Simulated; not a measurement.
**The (100) face of bcc Ta (8-atom slab): surface electronic structure**

Aim: the bands that angle-resolved photoemission would see on the (100) face of bcc Ta (8-atom slab), and the vacuum level. Spin–orbit coupling is left out of the bands unless a step names it.

Main program and level: unnamed code; DFT, PBEsol, plane-wave PAW, scalar-relativistic; PAW set soft_1.

## (1) Set-up

The cell holds 8 atoms: 8 Ta. Cell: a = 3.303 Å, b = 3.303 Å, c = 24.559 Å, α = 90.0°, β = 90.0°, γ = 90.0°. It derives from Ta. How the cell was made: stoichiometric; both faces alike. Regions: L1, 1 atom (1 Ta); L2, 1 atom (1 Ta); L3, 1 atom (1 Ta); mid, 2 atoms (2 Ta); rest, 3 atoms (3 Ta). Vacuum lies along c.

## (2) Relaxing the atoms

The cut or typed positions aren't at rest, and spectra shift with geometry, so the relaxation comes first. 2 atoms are held to stand for the bulk.

File input.yaml:

```yaml
crystal:
  lattice:
    - [3.30256, 0.0, 0.0]
    - [0.0, 3.30256, 0.0]
    - [0.0, 0.0, 24.55896]
  atoms:
    - { symbol: Ta, position: [1.0, 1.0, 0.735330812] }
    - { symbol: Ta, position: [0.5, 0.5, 0.668093437] }
    - { symbol: Ta, position: [1.0, 1.0, 0.600856062] }
    - { symbol: Ta, position: [0.5, 0.5, 0.533618687] }
    - { symbol: Ta, position: [1.0, 1.0, 0.466381313] }
    - { symbol: Ta, position: [0.5, 0.5, 0.399143938] }
    - { symbol: Ta, position: [1.0, 1.0, 0.331906563] }
    - { symbol: Ta, position: [0.5, 0.5, 0.264669188] }
kpoints:
  mp_grid: { grid: [10, 10, 1] }
scf:
  occupations: { method: fermi_dirac, width: 0.05 }
  n_extra_bands: 8
hamiltonian:
  xc: pbesol
  pseudopotentials: { kind: paw, paw: { folder: soft_1 }, xc_functional: pbe }
output:
  forces: true
  write_potential: true
  volumetric_format: []
relax:
  f_tol: 0.03
  max_steps: 45
  constraints: [{ sites: [3, 4] }]
```

Command:

```sh
> dft run input.yaml --threads 8 --pin off --max-ram 22528MiB --backend cpu --events-out ev --progress --plain --runs-dir out
```

Numbers of over 12 decimals in the logs are rounded to 6 here.

Output:

```text
scf.n_extra_bands = 8 over 52 filled bands (N_el = 104.0): the run solves 60 bands
Engine: dft, x86_64-unknown-linux-gnu
Pseudopotentials: kind: paw
Pseudopotential: Ta, paw, valence charge 13, recommended cutoff 420 eV (normal), soft_1/Ta.paw
Functional definition: PBEsol
  exchange = pbesol_x
  correlation = pbesol_c
Crystal: 8 atoms, lattice volume = 267.862 Å³
Basis set: ecut = 420 eV, 5307 PW (Γ), exchange–correlation on 48×48×360 points (8 copies of the dense FFT grid, shifted against one another)
Bands: 60, of which v1, the nominal top of the filled ones, is band 52 counted from 1 (51 counted from 0)
Symmetry: 16 space group operations
Space group: P4/nmm (ITA 129), of the structure as read, at distance tolerance 6.4e-5 Å
k-points: 21 of 100
Non-local potential: Ta, projectors of the file, l = 0: 3, l = 1: 2, l = 2: 2, l = 3: 1
PAW form: soft (Blöchl's): semilocal exchange-correlation on the pseudo side does not see the compensation charge
PAW frozen core: Ta, regenerated for the run's functional, and the local potential with it (the file was generated under x = pbe(κ = 0.804, μ = 0.219515), c = pbe(β = 0.066725))
PAW one-centre angular grid: Ta, 590 points (default); XC on 64 Gauss nodes
Initial density: superposition of atomic densities (neutral atoms: chi_scale 0, normalization atom)
Initial wavefunctions: pseudopotential atomic-orbital guess
Functional: x = pbesol(κ = 0.804, μ = 0.123457), c = pbesol(β = 0.046)
SCF iter   1: F=—  HF=-78462.696315 eV  |F-HF|=—  |Δ(HF+E_count)|=         —  Δρ=5.28e-2  dr2=1.56e2  ethr=3.10e-3  ⟨swp⟩=9.4  Hψ=5895  notcnv=0  defer=4
preconditioner: auto → LDOS  [metal: Δε(μ)=0.036 eV  Ē_g=4.138 eV  σ=0.050 eV  W_gap=0.18  n_scr=62 (ndim 8)  ℏωp=14.3 eV  f_vac=0.376  D(μ)=6.42/eV (n_scr^D=44)  β→1.0]
SCF iter   2: F=—  HF=-78464.884975 eV  |F-HF|=—  |Δ(HF+E_count)|=    2.19e0  Δρ=7.83e-2  dr2=5.62e2  ethr=3.10e-3  ⟨swp⟩=8.4  Hψ=6457  notcnv=0  defer=18  recentre
SCF iter   3: F=—  HF=-78457.436746 eV  |F-HF|=—  |Δ(HF+E_count)|=    7.45e0  Δρ=3.22e-2  dr2=6.88e1  ethr=3.10e-3  ⟨swp⟩=6.9  Hψ=4261  notcnv=0  defer=1
SCF iter   4: F=—  HF=-78455.211723 eV  |F-HF|=—  |Δ(HF+E_count)|=    2.23e0  Δρ=5.42e-3  dr2=2.93e0  ethr=3.10e-3  ⟨swp⟩=5.0  Hψ=2547  notcnv=0  defer=7
SCF iter   5: F=—  HF=-78455.108189 eV  |F-HF|=—  |Δ(HF+E_count)|=   1.04e-1  Δρ=2.50e-3  dr2=7.58e-2  ethr=2.81e-3  ⟨swp⟩=2.1  Hψ=1446  notcnv=0  defer=6
SCF iter   6: F=—  HF=-78455.106708 eV  |F-HF|=—  |Δ(HF+E_count)|=   1.48e-3  Δρ=1.69e-3  dr2=3.50e-2  ethr=7.29e-5  ⟨swp⟩=4.0  Hψ=2102  notcnv=0  defer=7
SCF iter   7: F=—  HF=-78455.101755 eV  |F-HF|=—  |Δ(HF+E_count)|=   4.95e-3  Δρ=3.63e-4  dr2=1.42e-2  ethr=3.37e-5  ⟨swp⟩=2.0  Hψ=1488  notcnv=0  defer=5
SCF iter   8: F=—  HF=-78455.101302 eV  |F-HF|=—  |Δ(HF+E_count)|=   4.52e-4  Δρ=1.48e-4  dr2=2.73e-3  ethr=1.36e-5  ⟨swp⟩=1.4  Hψ=1294  notcnv=0  defer=5
SCF iter   9: F=—  HF=-78455.101272 eV  |F-HF|=—  |Δ(HF+E_count)|=   3.03e-5  Δρ=5.01e-5  dr2=2.48e-4  ethr=2.63e-6  ⟨swp⟩=2.0  Hψ=1448  notcnv=0  defer=5
SCF iter  10: F=-78455.101304 eV  HF=-78455.101315 eV  |F-HF|=1.06e-5  |Δ(HF+E_count)|=   4.28e-5  Δρ=1.42e-5  dr2=1.17e-5  ethr=2.16e-8  ⟨swp⟩=13.1  Hψ=12237  notcnv=0
SCF 1 converged in 10 iterations: F = -78455.101304 eV  dr2 = 1.17e-5
  greatest PAW one-centre occupation: 0.999 electrons in one spin orbital (limit 2), on the Ta atom at site 6 (counted from 0), in its partial waves of l = 0
relax step   1: F+E_penalty+E_count = -78455.10130415 eV  Δ(F+E_penalty+E_count) = +0.000e0 eV  max|allowed force component| = 1.652e0 eV/Å  Δτ_max = 0.0000 Å  (10 SCF iters, dr2 threshold 2.25e-5 eV, accepted)
Initial density: handed on by an earlier stage of this run
Initial wavefunctions: those handed on with the density
SCF iter   1: F=—  HF=-78455.973765 eV  |F-HF|=—  |Δ(HF+E_count)|=         —  Δρ=1.97e-2  dr2=9.61e0  ethr=3.10e-3  ⟨swp⟩=6.4  Hψ=3170  notcnv=0  defer=3
preconditioner: auto → LDOS  [metal: Δε(μ)=0.022 eV  Ē_g=3.363 eV  σ=0.050 eV  W_gap=0.11  n_scr=62 (ndim 8)  ℏωp=14.3 eV  f_vac=0.394  D(μ)=6.49/eV (n_scr^D=44)  β→1.0]
SCF iter   2: F=—  HF=-78455.576487 eV  |F-HF|=—  |Δ(HF+E_count)|=   3.97e-1  Δρ=9.99e-3  dr2=1.27e0  ethr=3.10e-3  ⟨swp⟩=3.2  Hψ=2134  notcnv=0  defer=2
SCF iter   3: F=—  HF=-78455.473326 eV  |F-HF|=—  |Δ(HF+E_count)|=   1.03e-1  Δρ=2.15e-3  dr2=5.23e-2  ethr=1.22e-3  ⟨swp⟩=3.0  Hψ=1824  notcnv=0  defer=1
SCF iter   4: F=—  HF=-78455.464402 eV  |F-HF|=—  |Δ(HF+E_count)|=   8.92e-3  Δρ=4.76e-4  dr2=3.73e-3  ethr=5.03e-5  ⟨swp⟩=2.9  Hψ=2487  notcnv=0  defer=1
SCF iter   5: F=—  HF=-78455.464413 eV  |F-HF|=—  |Δ(HF+E_count)|=   1.09e-5  Δρ=1.19e-4  dr2=3.63e-4  ethr=3.58e-6  ⟨swp⟩=1.5  Hψ=1369  notcnv=0  defer=1
SCF iter   6: F=-78455.464399 eV  HF=-78455.464420 eV  |F-HF|=2.11e-5  |Δ(HF+E_count)|=   6.66e-6  Δρ=5.03e-5  dr2=3.10e-5  ethr=9.62e-8  ⟨swp⟩=12.5  Hψ=12577  notcnv=0
SCF 2 converged in 6 iterations: F = -78455.464399 eV  dr2 = 3.10e-5
  greatest PAW one-centre occupation: 0.999 electrons in one spin orbital (limit 2), on the Ta atom at site 5 (counted from 0), in its partial waves of l = 0
relax step   2: F+E_penalty+E_count = -78455.46439862 eV  Δ(F+E_penalty+E_count) = -3.631e-1 eV  max|allowed force component| = 8.656e-1 eV/Å  Δτ_max = 0.1949 Å  (6 SCF iters, dr2 threshold 1.00e-4 eV, accepted)
SCF iter   1: F=—  HF=-78456.047852 eV  |F-HF|=—  |Δ(HF+E_count)|=         —  Δρ=2.02e-2  dr2=1.85e1  ethr=3.10e-3  ⟨swp⟩=6.5  Hψ=3273  notcnv=0  defer=4
preconditioner: auto → LDOS  [metal: Δε(μ)=0.055 eV  Ē_g=3.554 eV  σ=0.050 eV  W_gap=0.27  n_scr=62 (ndim 8)  ℏωp=14.3 eV  f_vac=0.415  D(μ)=7.46/eV (n_scr^D=52)  β→1.0]
SCF iter   2: F=—  HF=-78455.749393 eV  |F-HF|=—  |Δ(HF+E_count)|=   2.98e-1  Δρ=1.31e-2  dr2=6.21e0  ethr=3.10e-3  ⟨swp⟩=3.2  Hψ=2057  notcnv=0  defer=7
SCF iter   3: F=—  HF=-78455.513240 eV  |F-HF|=—  |Δ(HF+E_count)|=   2.36e-1  Δρ=3.60e-3  dr2=5.12e-1  ethr=3.10e-3  ⟨swp⟩=2.5  Hψ=1990  notcnv=0  defer=7
SCF iter   4: F=—  HF=-78455.498201 eV  |F-HF|=—  |Δ(HF+E_count)|=   1.50e-2  Δρ=6.34e-4  dr2=5.13e-3  ethr=4.93e-4  ⟨swp⟩=2.2  Hψ=1743  notcnv=0  defer=6
SCF iter   5: F=—  HF=-78455.496926 eV  |F-HF|=—  |Δ(HF+E_count)|=   1.28e-3  Δρ=2.34e-4  dr2=9.72e-4  ethr=4.93e-6  ⟨swp⟩=2.3  Hψ=2213  notcnv=0  defer=6
SCF iter   6: F=—  HF=-78455.496890 eV  |F-HF|=—  |Δ(HF+E_count)|=   3.55e-5  Δρ=6.49e-5  dr2=8.76e-5  ethr=9.34e-7  ⟨swp⟩=1.9  Hψ=1576  notcnv=0  defer=6
SCF iter   7: F=-78455.496887 eV  HF=-78455.496887 eV  |F-HF|=2.21e-7  |Δ(HF+E_count)|=   3.02e-6  Δρ=2.78e-5  dr2=5.71e-6  ethr=4.50e-8  ⟨swp⟩=13.9  Hψ=12893  notcnv=0
SCF 3 converged in 7 iterations: F = -78455.496887 eV  dr2 = 5.71e-6
  Residual-converged pass: ⟨swp⟩=1.0  Hψ=1344  notcnv=0  max |occ|·‖R‖ = 7.0e-9 eV (tolerance 1.0e-8 eV)  dr2=5.71e-6  dr2_onsite=2.42e-8  max |Δocc| = 1.2e-9
relax step   3: F+E_penalty+E_count = -78455.49688713 eV  Δ(F+E_penalty+E_count) = -3.249e-2 eV  max|allowed force component| = 3.372e-1 eV/Å  Δτ_max = 0.1917 Å  (7 SCF iters, dr2 threshold 4.68e-5 eV, accepted)
[...]
relax step   4: F+E_penalty+E_count = -78455.53753791 eV  Δ(F+E_penalty+E_count) = -4.065e-2 eV  max|allowed force component| = 5.739e-2 eV/Å  Δτ_max = 0.0984 Å  (7 SCF iters, dr2 threshold 1.73e-5 eV, accepted)
SCF iter   1: F=—  HF=-78455.538218 eV  |F-HF|=—  |Δ(HF+E_count)|=         —  Δρ=5.93e-4  dr2=4.38e-3  ethr=1.76e-4  ⟨swp⟩=2.1  Hψ=1771  notcnv=0  defer=4
preconditioner: auto → LDOS  [metal: Δε(μ)=0.009 eV  Ē_g=3.336 eV  σ=0.050 eV  W_gap=0.05  n_scr=62 (ndim 8)  ℏωp=14.3 eV  f_vac=0.401  D(μ)=8.53/eV (n_scr^D=62)  β→1.0]
SCF iter   2: F=—  HF=-78455.537961 eV  |F-HF|=—  |Δ(HF+E_count)|=   2.57e-4  Δρ=3.03e-4  dr2=2.03e-3  ethr=4.21e-6  ⟨swp⟩=2.0  Hψ=1789  notcnv=0  defer=4
SCF iter   3: F=—  HF=-78455.537881 eV  |F-HF|=—  |Δ(HF+E_count)|=   8.05e-5  Δρ=6.63e-5  dr2=5.07e-5  ethr=1.95e-6  ⟨swp⟩=1.9  Hψ=1396  notcnv=0  defer=4
SCF iter   4: F=—  HF=-78455.537961 eV  |F-HF|=—  |Δ(HF+E_count)|=   8.00e-5  Δρ=2.03e-5  dr2=4.96e-6  ethr=4.87e-8  ⟨swp⟩=2.6  Hψ=2244  notcnv=0  defer=4
SCF iter   5: F=—  HF=-78455.537960 eV  |F-HF|=—  |Δ(HF+E_count)|=   2.65e-7  Δρ=5.94e-6  dr2=6.39e-7  ethr=4.77e-9  ⟨swp⟩=2.0  Hψ=1760  notcnv=0  defer=4
SCF iter   6: F=-78455.537960 eV  HF=-78455.537960 eV  |F-HF|=1.81e-8  |Δ(HF+E_count)|=   1.29e-8  Δρ=1.21e-6  dr2=1.00e-8  ethr=9.62e-11  ⟨swp⟩=11.6  Hψ=10109  notcnv=0
SCF 5 converged in 6 iterations: F = -78455.537960 eV  dr2 = 1.00e-8
relax step   5: F+E_penalty+E_count = -78455.53796049 eV  Δ(F+E_penalty+E_count) = -4.226e-4 eV  max|allowed force component| = 4.372e-3 eV/Å  Δτ_max = 0.0082 Å  (6 SCF iters, accepted)
NSCF: frozen V_eff on 21 k-points
the band table was solved once a step of the walk had ended and its energy, with any forces and stress, was formed, with the checks that follow a solve (5631 applications of the Hamiltonian). They found nothing against the state; the energy, forces and stress were not computed again (output.eigenvalues in the input reference)
WARN: The output density's exchange-correlation potential varies sharply where the density is thin. Do not read a vacuum level from v_tot or v_xc, or from such a field of the output density. On a cell that repeats whose density bears no net charge and no dipole along the vacuum's axis use v_es (v_loc + v_h of the components); under efield.dipole_correction with no amplitude use v_es + v_field, which holds any externa [...]
SCF converged after 6 iterations
Free energy (F): -78455.537960 eV
Harris-Foulkes:  -78455.537960 eV  (|F-HF|=1.81e-8)
Internal energy: -78455.469983 eV  (E = F + TS)
E sigma→0 (E₀):  -78455.503972 eV
Entropy (-TS):   -0.067978 eV (-8.497 meV/atom)
Fermi energy:    8.256793 eV
--- Per-component energies (eV) ---
  E_band       = -1918.832479
  E_kinetic    = 3147.133185
  E_local      = -87480.805136  (includes V_loc(G=0)·N_el)
  E_nonlocal   = -68.984228
  E_hartree    = 42593.437222
  E_xc         = -2547.545651
  E_vxc        = -1863.857405  (∫ρ·V_xc dr)
  E_paw        = -65450.016003  (= ΣΔE_a)
  E_vpaw       = -839.207986  (= ΣTr[D̂ρ^β])
  E_aug_tail   = 0.000798  (compensation charges beyond the density's cutoff)
  E_ewald      = 31349.600127
  E_core_change = 1.709702  (= ΣΔE_core)
  E_smearing   = -0.067978  (= −TS)
  E_closure    = -0.000000  (closes the sum)
  Σ components = -78455.537960   (vs F -78455.537960, Δ=0.00e0)
--- Forces (eV/Å), atoms counted from 1 ---
  atom   1  Ta     0.00000000    -0.00000000    -0.00437187
  atom   2  Ta     0.00000000    -0.00000000     0.00238624
  atom   3  Ta     0.00000000    -0.00000000     0.00225828
  atom   4  Ta    -0.00000000    -0.00000000    -0.45152908
  atom   5  Ta    -0.00000000    -0.00000000     0.45152908
  atom   6  Ta     0.00000000    -0.00000000    -0.00225828
  atom   7  Ta     0.00000000    -0.00000000    -0.00238624
  atom   8  Ta     0.00000000    -0.00000000     0.00437187
  max |Σ_I F_I| component: 4.34e-18 eV/Å
--- Band table (eV; the first three rows and the last of 21) ---
  k-point 0: bands = [... 48 lower, 8.7997, 8.9003, 8.9003, 8.9159, 8.9159, 9.0559, 9.0559, 9.1817, ... 4 higher]
  k-point 1: bands = [... 48 lower, 8.2515, 8.6362, 8.6477, 8.6581, 8.8516, 9.0800, 9.2408, 9.2903, ... 4 higher]
  k-point 2: bands = [... 48 lower, 7.8709, 8.0736, 8.2024, 8.5984, 8.5989, 8.8680, 9.0043, 9.6632, ... 4 higher]
  k-point 20: bands = [... 48 lower, 7.3500, 7.3500, 8.0604, 8.0604, 9.1094, 9.1094, 10.5087, 10.5087, ... 4 higher]
--- Relaxed structure (5 steps of the walk, 5 accepted, 0 SCFs on fresh bases) ---
  F+E_penalty+E_count = -78455.53796049 eV   max|allowed force component| = 4.372e-3 eV/Å
  atoms:
    - { symbol: Ta, position: [1.000000, 1.000000, 0.725698] }
    - { symbol: Ta, position: [0.500000, 0.500000, 0.667997] }
    - { symbol: Ta, position: [1.000000, 1.000000, 0.601457] }
    - { symbol: Ta, position: [0.500000, 0.500000, 0.533619] }
    - { symbol: Ta, position: [1.000000, 1.000000, 0.466381] }
    - { symbol: Ta, position: [0.500000, 0.500000, 0.398543] }
    - { symbol: Ta, position: [1.000000, 1.000000, 0.332003] }
    - { symbol: Ta, position: [0.500000, 0.500000, 0.274302] }
```

Wall time 13 s (8 threads of Intel Xeon at 2.80GHz (Skylake/Cascade Lake), shared host); peak memory 1.1 GiB; 94 s of CPU time.

Step by step:

| step | energy less that of the first step (eV) | largest force component (eV/Å) |
| --- | --- | --- |
| 1 | 0.0000 | 1.6522 |
| 2 | -0.3631 | 0.8656 |
| 3 | -0.3956 | 0.3372 |
| 4 | -0.4362 | 0.0574 |
| 5 | -0.4367 | 0.0044 |

Forces are held to the 16 operations that the run works with; a distortion that breaks them can't arise in this run.

The atoms that moved most (Å):

| atom | dx | dy | dz | length |
| --- | --- | --- | --- | --- |
| Ta8 | 0.000 | 0.000 | 0.237 | 0.237 |
| Ta1 | 0.000 | 0.000 | -0.237 | 0.237 |
| Ta3 | 0.000 | 0.000 | 0.015 | 0.015 |
| Ta6 | 0.000 | 0.000 | -0.015 | 0.015 |

This step gave:

- free energy: -78455.5380 eV
- energy at zero smearing: -78455.5040 eV
- smearing term TS: 0.06798 eV
- Fermi energy: 8.257 eV
- symmetry operations: 16
- work function, upper face: 3.866 eV
- work function, lower face: 3.866 eV

The relaxation ends 55 meV an atom lower, with a largest force component of 0.0044 eV/Å on the free atoms.

[end of part 1 of 3]

[Logs are printed without paths, hosts, clocks, repeated set-up lines and the standing remarks that a program may print on its own settings, such as how far it seeks lower states.]

[Hosts, paths, dates, database ids (printed as entryN), source tags and the programs' standing remarks are cut or masked in the printed files.]

[Maps of the electrostatic potential energy from the program leave out the sawtooth potential of an applied field or a dipole correction, so their vacuum need not be flat; work functions include it.]
